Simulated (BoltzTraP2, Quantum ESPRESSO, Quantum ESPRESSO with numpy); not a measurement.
# Carriers in GaP, part 4 of 5

Wanted: the gap, valleys, effective masses and constant-relaxation-time transport of GaP.

Quantum ESPRESSO 7.5; DFT LDA, scalar-relativistic, plane waves, PseudoDojo norm-conserving pseudopotentials.

So far. Step 2 (A first look on a coarse mesh): The cell starts stretched (-2.9 GPa), and the mesh shows a gap of 1.50 eV. Step 3 (Ground state): At this level the gap is 1.50 eV on the k-mesh of the self-consistent run, which can miss the band edges.

## Step 7: Effective masses

Central differences along 13 directions give the curvature at each extremum. Two step lengths are used, which the caption names.

File bands.in:

```
&control
  verbosity = 'high'
   calculation = 'bands'
   prefix = 'x'
   outdir = './tmp'
   pseudo_dir = './pseudo'
/
&system
  nbnd = 17
   ibrav = 0
   nat = 2
   ntyp = 2
   ecutwfc = 80.0
   occupations = 'fixed'
/
&electrons
  diago_full_acc = .true.
  diago_thr_init = 1.0d-9
   conv_thr = 1.0d-12
   mixing_beta = 0.7
   electron_maxstep = 100
/
ATOMIC_SPECIES
 Ga     69.7230  Ga.upf
 P      30.9738  P.upf
CELL_PARAMETERS angstrom
     0.000000000    2.725250000    2.725250000
     2.725250000    0.000000000    2.725250000
     2.725250000    2.725250000    0.000000000
ATOMIC_POSITIONS crystal
 Ga     0.000000000   0.000000000   0.000000000
 P      0.750000000   0.750000000   0.750000000
K_POINTS crystal
 212
   0.000000000  0.426346514  0.426346514 1
   0.000000000  0.443695994  0.443695994 1
   0.017349480  0.426346514  0.443695994 1
   0.017349480  0.443695994  0.426346514 1
   0.012267935  0.438614449  0.450882384 1
  -0.012267935  0.438614449  0.426346514 1
   0.012267935  0.450882384  0.438614449 1
  -0.012267935  0.426346514  0.438614449 1
      [... 204 more points cut here ...]
```

Started as:

```bash
$ OMP_NUM_THREADS=1 mpirun -n 8 pw.x -nk 8 -in bands.in > bands.out
```

Output:

```text
[banner, memory and clock lines left out]
Program PWSCF v.7.5

     Atomic positions and unit cell read from directory:
     ./tmp/x.save/

     Message from routine setup:
     using ibrav=0 with symmetry is DISCOURAGED, use correct ibrav instead

     G-vector sticks info

     bravais-lattice index     =            0
     lattice parameter (alat)  =       7.2832  a.u.
     unit-cell volume          =     273.1780 (a.u.)^3
     number of atoms/cell      =            2
     number of atomic types    =            2
     number of electrons       =        18.00
     number of Kohn-Sham states=           17
     kinetic-energy cutoff     =      80.0000  Ry
     charge density cutoff     =     320.0000  Ry
     Exchange-correlation= SLA  PW   NOGX NOGC
                           (   1   4   0   0   0   0   0)

     celldm(1)=   7.283166  celldm(2)=   0.000000  celldm(3)=   0.000000
     celldm(4)=   0.000000  celldm(5)=   0.000000  celldm(6)=   0.000000

     crystal axes: (cart. coord. in units of alat)
               a(1) = (   0.000000   0.707107   0.707107 )
               a(2) = (   0.707107   0.000000   0.707107 )
               a(3) = (   0.707107   0.707107   0.000000 )

     reciprocal axes: (cart. coord. in units 2 pi/alat)
               b(1) = ( -0.707107  0.707107  0.707107 )
               b(2) = (  0.707107 -0.707107  0.707107 )
               b(3) = (  0.707107  0.707107 -0.707107 )

     PseudoPot. # 1 for Ga read from file:
     ./pseudo/Ga.upf
     Pseudo is Norm-conserving + core correction, Zval = 13.0
     Using radial grid of 1858 points,  6 beta functions with:
                l(1) =   0
                l(2) =   0
                l(3) =   1
                l(4) =   1
                l(5) =   2
                l(6) =   2

     PseudoPot. # 2 for P  read from file:
     ./pseudo/P.upf
     Pseudo is Norm-conserving + core correction, Zval =  5.0
     Using radial grid of 1298 points,  6 beta functions with:
                l(1) =   0
                l(2) =   0
                l(3) =   1
                l(4) =   1
                l(5) =   2
                l(6) =   2

     atomic species   valence    mass     pseudopotential
     Ga               13.00    69.72300     Ga( 1.00)
     P                 5.00    30.97380     P ( 1.00)

     24 Sym. Ops. (no inversion) found

   Cartesian axes

     site n.     atom                  positions (alat units)
         1        Ga     tau(   1) = (   0.0000000   0.0000000   0.0000000  )
         2        P      tau(   2) = (   1.0606602   1.0606602   1.0606602  )

   Crystallographic axes

     site n.     atom                  positions (cryst. coord.)
         1        Ga     tau(   1) = (  0.0000000  0.0000000  0.0000000  )
         2        P      tau(   2) = (  0.7500000  0.7500000  0.7500000  )

     number of k points=   212
                       cart. coord. in units 2pi/alat
        k(    1) = (   0.6029450  -0.0000000   0.0000000), wk =   0.0094340
        k(    2) = (   0.6274809   0.0000000  -0.0000000), wk =   0.0094340
        k(    3) = (   0.6029450   0.0245359   0.0000000), wk =   0.0094340
        k(    4) = (   0.6029450   0.0000000   0.0245359), wk =   0.0094340
        k(    5) = (   0.6202945   0.0173495   0.0000000), wk =   0.0094340
        k(    6) = (   0.6202945  -0.0173495   0.0000000), wk =   0.0094340
        [...]

                       cryst. coord.
        k(    1) = (  -0.0000000   0.4263465   0.4263465), wk =   0.0094340
        k(    2) = (   0.0000000   0.4436960   0.4436960), wk =   0.0094340
        k(    3) = (   0.0173495   0.4263465   0.4436960), wk =   0.0094340
        k(    4) = (   0.0173495   0.4436960   0.4263465), wk =   0.0094340
        k(    5) = (   0.0122679   0.4386144   0.4508824), wk =   0.0094340
        k(    6) = (  -0.0122679   0.4386144   0.4263465), wk =   0.0094340
        [...]

     Dense  grid:    26469 G-vectors     FFT dimensions: (  45,  45,  45)

     Dynamical RAM for                 wfc:       0.86 MB

     Dynamical RAM for     wfc (w. buffer):       0.86 MB

     Dynamical RAM for           str. fact:       0.81 MB

     Dynamical RAM for           local pot:       0.00 MB

     Dynamical RAM for          nlocal pot:       1.81 MB

     Dynamical RAM for                qrad:       2.87 MB

     Dynamical RAM for          rho,v,vnew:       3.30 MB

     Dynamical RAM for           G-vectors:       1.72 MB

     Dynamical RAM for          h,s,v(r/c):       0.05 MB

     Dynamical RAM for          <psi|beta>:       0.01 MB

     Dynamical RAM for                 psi:       1.71 MB

     Dynamical RAM for                hpsi:       1.71 MB

     Dynamical RAM for      wfcinit/wfcrot:       1.72 MB

     The potential is recalculated from file :
     ./tmp/x.save/charge-density

     Starting wfcs are   13 randomized atomic wfcs +    4 random wfcs

     Band Structure Calculation
     Davidson diagonalization with overlap

     Computing kpt #:     1  of    27 on this pool

     Computing kpt #:     2  of    27 on this pool

     Computing kpt #:     3  of    27 on this pool

     Computing kpt #:     4  of    27 on this pool

     Computing kpt #:     5  of    27 on this pool

     Computing kpt #:     6  of    27 on this pool

     Computing kpt #:     7  of    27 on this pool

     Computing kpt #:     8  of    27 on this pool

     Computing kpt #:     9  of    27 on this pool

     Computing kpt #:    10  of    27 on this pool

     Computing kpt #:    11  of    27 on this pool

     Computing kpt #:    12  of    27 on this pool

     Computing kpt #:    13  of    27 on this pool

     Computing kpt #:    14  of    27 on this pool

     Computing kpt #:    15  of    27 on this pool

     Computing kpt #:    16  of    27 on this pool

[...]
Computing kpt #:    20  of    27 on this pool

     Computing kpt #:    21  of    27 on this pool

     Computing kpt #:    22  of    27 on this pool

     Computing kpt #:    23  of    27 on this pool

     Computing kpt #:    24  of    27 on this pool

     Computing kpt #:    25  of    27 on this pool

     Computing kpt #:    26  of    27 on this pool

     Computing kpt #:    27  of    27 on this pool

     ethr =  1.00E-09,  avg # of iterations = 42.2

     End of band structure calculation

          k = 0.6029-0.0000 0.0000 (  3302 PWs)   bands (ev):

    -7.4349  -7.2662  -7.2662  -7.2622  -7.2085  -2.5142   0.9682   4.7463
     4.7463   8.8073   9.3490  17.0473  17.0473  17.7610  19.4456  21.0149
    21.0149

          k = 0.6275 0.0000-0.0000 (  3294 PWs)   bands (ev):

    -7.4368  -7.2647  -7.2647  -7.2631  -7.2080  -2.3804   0.7915   4.7083
     4.7083   8.8130   9.2425  17.3107  17.3107  17.9729  19.5478  20.7146
    20.7146

          k = 0.6029 0.0245 0.0000 (  3306 PWs)   bands (ev):

    -7.4347  -7.2665  -7.2664  -7.2619  -7.2086  -2.5121   0.9681   4.7306
     4.7388   8.8344   9.3719  16.9132  17.0446  17.8427  19.4587  20.9335
    21.0220

          k = 0.6029 0.0000 0.0245 (  3306 PWs)   bands (ev):

    -7.4347  -7.2665  -7.2664  -7.2619  -7.2086  -2.5121   0.9681   4.7306
     4.7388   8.8344   9.3719  16.9132  17.0446  17.8427  19.4587  20.9335
    21.0220

     [... levels at further points cut ...]
          k = 0.0106-0.0106-0.0106 (  3287 PWs)   bands (ev):

    -7.3273  -7.3270  -7.3270  -7.2288  -7.2288  -5.1563   7.3150   7.3559
     7.3559   8.9961  11.1594  11.1619  11.1619  15.8682  17.0848  17.0848
    19.6287

     XML data file, pseudopotentials, collected wavefunctions
```

Wall time 19 s (8 MPI ranks of Arm Neoverse V2, shared host); peak memory 0.08 GiB; 2.5 min of CPU time.

This step gave:

- gap: 1.448 eV
- least direct gap at the extrema: 1.603 eV

Principal masses from central differences at 0.008 and 0.03 1/Å; none where several bands meet, where no mass tensor could be fitted or where the gap at the point is too small for a parabola; 0.04 and 0.08 1/Å away from Γ, where the plane-wave count jumps with k. Band extrema:

```csv
band,point,k1,k2,k3,valleys in the zone,degeneracy,E - E_VBM (eV),direct gap there (eV),m1 (m_e),m2 (m_e),m3 (m_e),DOS mass of one valley (m_e),conductivity mass (m_e),non-parabolicity (1/eV)
conduction,Γ-X 0.85,0,0.4263,0.4263,6,1,1.448,4.061,0.229,0.229,1.03,0.377,0.309,-
conduction,L,0,0,0.5,4,1,1.502,2.63,0.131,0.131,1.7,0.308,0.19,-
conduction,Γ,0,0,0,1,1,1.603,1.603,0.1,0.1,0.1,0.1,0.1,0.85
valence,Γ,0,0,0,1,3,0,1.603,-,-,-,-,-,-
```

Cartesian directions of the cell. Directional masses, by row:

```csv
band,point,branch from the edge,offset from the edge (eV),m along 100 (m_e),m along 010 (m_e),m along 001 (m_e),m along 110 (m_e),m along 101 (m_e),m along 011 (m_e),m along 111 (m_e)
conduction,Γ-X 0.85,1,0,1.06,0.225,0.225,0.37,0.37,0.232,0.311
conduction,L,1,0,0.189,0.189,0.189,0.34,0.132,0.132,0.146
conduction,Γ,1,0,0.1,0.1,0.1,0.1,0.1,0.1,0.1
valence,Γ,1,0,0.373,0.373,0.373,2.71,2.71,2.71,0.879
valence,Γ,2,0,0.373,0.373,0.373,0.373,0.373,0.373,0.879
valence,Γ,3,0,0.0974,0.0974,0.0974,0.0795,0.0795,0.0795,0.0749
```

The band alignment (eV, zero at the valence-band maximum):

```csv
,energy (eV)
conduction Γ-X 0.85,1.45
conduction L,1.50
conduction Γ,1.60
valence Γ,0.00
valence Γ,0.00
valence Γ,0.00
```

The refined gap is 1.448 eV, 52 meV under the value on the ground-state mesh, which misses an extremum. The valence top is threefold here, which spin–orbit coupling would split.

## Step 8: Boltzmann transport at constant relaxation time

The bands are interpolated by star functions and summed on a fine mesh. With rigid bands and one relaxation time τ, the Seebeck coefficient is free of τ and the conductivities scale with it.

This step: DFT LDA, scalar-relativistic, plane waves, PseudoDojo norm-conserving pseudopotentials (Quantum ESPRESSO with numpy post-processing).

This step gave:

* hole density-of-states mass at 300 K: 1.26 m_e, all valleys
* electron density-of-states mass at 300 K: 1.3 m_e, all valleys; rough where light
* gap used: 1.448 eV

Rigid bands, constant relaxation time; rows that the mesh does not resolve are left out; x, y and z agree. Transport, by row, the first 40 of 48 rows:

```csv
T (K),"doping (cm^-3, + holes)",mu - E_VBM (eV),S x (uV/K),sigma/tau x (1/(Ω m s)),kappa_e/tau x (W/(m K s)),S² sigma/tau x (W/(m K² s)),"R_H, B along z (cm³/C)",Lorenz number (1e-8 V²/K²),conductivity mass (m_e),minority/majority carriers,mean S with tau ~ 1/DOS (uV/K)
300,-1.00e21,1.66,-57.9,8.00e19,5.68e14,2.68e11,-0.00501,2.37,0.352,4.60e-30,-32.8
300,-3.00e20,1.549,-106.6,2.49e19,1.65e14,2.83e11,-0.0178,2.21,0.34,1.10e-27,-67
300,-1.00e20,1.491,-173.2,8.46e18,5.37e13,2.54e11,-0.0538,2.12,0.333,3.10e-26,-117.9
300,-3.00e19,1.448,-262.1,2.57e18,1.59e13,1.77e11,-0.179,2.07,0.329,5.60e-25,-199.8
300,-1.00e19,1.416,-351.8,8.61e17,5.27e12,1.07e11,-0.538,2.04,0.327,5.90e-24,-287.9
300,-3.00e18,1.383,-453.7,2.59e17,1.58e12,5.33e10,-1.79,2.03,0.327,6.90e-23,-389.3
300,-1.00e18,1.354,-547.8,8.63e16,5.25e11,2.59e10,-5.38,2.03,0.327,6.30e-22,-483.3
300,-1.00e17,1.295,-746,8.63e15,5.25e10,4.80e9,-53.8,2.03,0.326,6.30e-20,-681.4
300,1.00e17,0.1518,748.3,6.91e15,3.84e10,3.87e9,65.6,1.85,0.408,6.30e-20,682.3
300,1.00e18,0.092,550.1,6.92e16,3.84e11,2.09e10,6.55,1.85,0.407,6.30e-22,484.4
300,3.00e18,0.0632,455.8,2.08e17,1.15e12,4.32e10,2.18,1.85,0.407,6.90e-23,391.1
300,1.00e19,0.0305,353.3,6.97e17,3.84e12,8.70e10,0.646,1.84,0.404,5.80e-24,291.7
300,3.00e19,-0.002,261.8,2.12e18,1.15e13,1.45e11,0.21,1.82,0.399,5.50e-25,208.7
300,1.00e20,-0.0464,165,7.23e18,3.96e13,1.97e11,0.0593,1.82,0.39,3.00e-26,132.2
300,3.00e20,-0.1107,86,2.14e19,1.34e14,1.58e11,0.0184,2.08,0.395,8.20e-28,63.3
300,1.00e21,-0.25,41.3,6.37e19,4.55e14,1.09e11,0.00507,2.38,0.442,1.10e-30,22.6
600,-1.00e21,1.647,-109,7.99e19,1.07e15,9.50e11,-0.00494,2.23,0.353,1.70e-15,-67.6
600,-3.00e20,1.523,-182.4,2.45e19,3.10e14,8.14e11,-0.0172,2.11,0.345,6.10e-14,-127.6
600,-1.00e20,1.446,-264.8,8.25e18,1.02e14,5.78e11,-0.0524,2.06,0.342,8.10e-13,-202.3
600,-3.00e19,1.376,-363.5,2.49e18,3.04e13,3.29e11,-0.175,2.04,0.34,1.00e-11,-297.5
600,-1.00e19,1.317,-456.6,8.31e17,1.01e13,1.73e11,-0.527,2.03,0.339,9.90e-11,-389.6
600,-3.00e18,1.254,-559.8,2.49e17,3.04e12,7.81e10,-1.76,2.03,0.339,1.10e-9,-492.4
600,-1.00e18,1.197,-654.3,8.31e16,1.01e12,3.56e10,-5.27,2.03,0.339,1.00e-8,-586.8
600,-1.00e17,1.077,-852.6,8.31e15,1.01e11,6.04e9,-52.7,2.03,0.339,1.00e-6,-785.1
600,1.00e17,0.3636,827.8,6.98e15,7.16e10,4.78e9,57.9,1.71,0.404,1.00e-6,781.9
600,1.00e18,0.2444,629.5,6.98e16,7.16e11,2.77e10,5.79,1.71,0.404,1.00e-8,583.6
600,3.00e18,0.1873,534.9,2.10e17,2.15e12,5.99e10,1.93,1.71,0.404,1.10e-9,489.1
600,1.00e19,0.1241,431.4,6.98e17,7.19e12,1.30e11,0.577,1.72,0.404,9.80e-11,386.3
600,3.00e19,0.0644,337.4,2.10e18,2.17e13,2.39e11,0.191,1.73,0.404,1.00e-11,294
600,1.00e20,-0.0076,236.3,6.97e18,7.45e13,3.89e11,0.0562,1.78,0.404,7.70e-13,196.8
600,3.00e20,-0.0917,150.3,2.05e19,2.38e14,4.63e11,0.0181,1.94,0.413,5.00e-14,114.5
600,1.00e21,-0.2411,80.1,6.31e19,8.39e14,4.05e11,0.00503,2.22,0.447,8.40e-16,48.9
900,-1.00e21,1.625,-150.3,7.94e19,1.51e15,1.79e12,-0.00485,2.12,0.355,1.70e-10,-100.1
900,-3.00e20,1.481,-235.5,2.42e19,4.48e14,1.34e12,-0.0167,2.06,0.35,3.70e-9,-175.1
900,-1.00e20,1.38,-323.4,8.10e18,1.48e14,8.48e11,-0.0508,2.03,0.348,4.10e-8,-258.5
900,-3.00e19,1.281,-424.6,2.44e18,4.44e13,4.39e11,-0.17,2.02,0.347,4.90e-7,-357.7
900,-1.00e19,1.194,-518.5,8.13e17,1.48e13,2.19e11,-0.51,2.02,0.346,4.50e-6,-451
900,-3.00e18,1.1,-621.9,2.44e17,4.47e12,9.44e10,-1.7,2.04,0.346,5.00e-5,-554.2
900,-1.00e18,1.015,-715.7,8.14e16,1.60e12,4.17e10,-5.1,2.18,0.346,4.50e-4,-647.8
900,-1.00e17,0.8394,-842.6,8.78e15,1.24e12,6.24e9,-44.3,15.7,-,0.042,-757.5
```

Mean of the diagonal. The Seebeck coefficient by p-type doping:

```csv
p-type doping (cm^-3),300 K (μV/K),600 K (μV/K),900 K (μV/K)
1.0e17,748,828,775
1.0e18,550,630,678
3.0e18,456,535,584
1.0e19,353,431,481
3.0e19,262,337,386
1.0e20,165,236,285
3.0e20,86,150,196
1.0e21,41.3,80.1,114
```

The density of states has structure finer than the step of the table below, so its rows give means over 0.2 eV, whole bins alone (the curve runs from -1.5 to 2.94 eV). Peaks (eV: height): -1.40: 1.34, 2.64: 1.90.

The density of states by energy, zero at the valence-band maximum; means over each step:

energy (eV), density of states (states/eV/cell) and a bar:
```
     -1.4       1.29 ######################
     -1.2       1.25 #####################
     -1.0       0.88 ###############
     -0.8       0.63 ###########
     -0.6       0.47 ########
     -0.4       0.34 ######
     -0.2       0.22 ####
      0.0       0.05 #
      0.2       0.00 
      0.4       0.00 
      0.6       0.00 
      0.8       0.00 
      1.0       0.00 
      1.2       0.00 
      1.4       0.02 
      1.6       0.25 ####
      1.8       0.49 ########
      2.0       0.70 ############
      2.2       0.94 ################
      2.4       1.24 #####################
      2.6       1.69 #############################
      2.8       1.75 ##############################
```

Settings: bands on 20×20×20 points, 1607 star functions (5 a point), sums on 120×120×120; no shift of the gap.

The thermal density-of-states mass of electrons, 1.3 mₑ, agrees with 1.2 mₑ from the curvature and the valley count.

(Part 4 of 5 ends here.)

[Launcher and loader lines and one remark on files are left out of these logs.]

[Logs are printed without paths, hosts, clocks, repeated set-up lines and the standing remarks that a program may print on its own settings, such as how far it seeks lower states.]

[Hosts, paths, dates, database ids (printed as entryN), source tags and the programs' standing remarks are cut or masked in the printed files.]
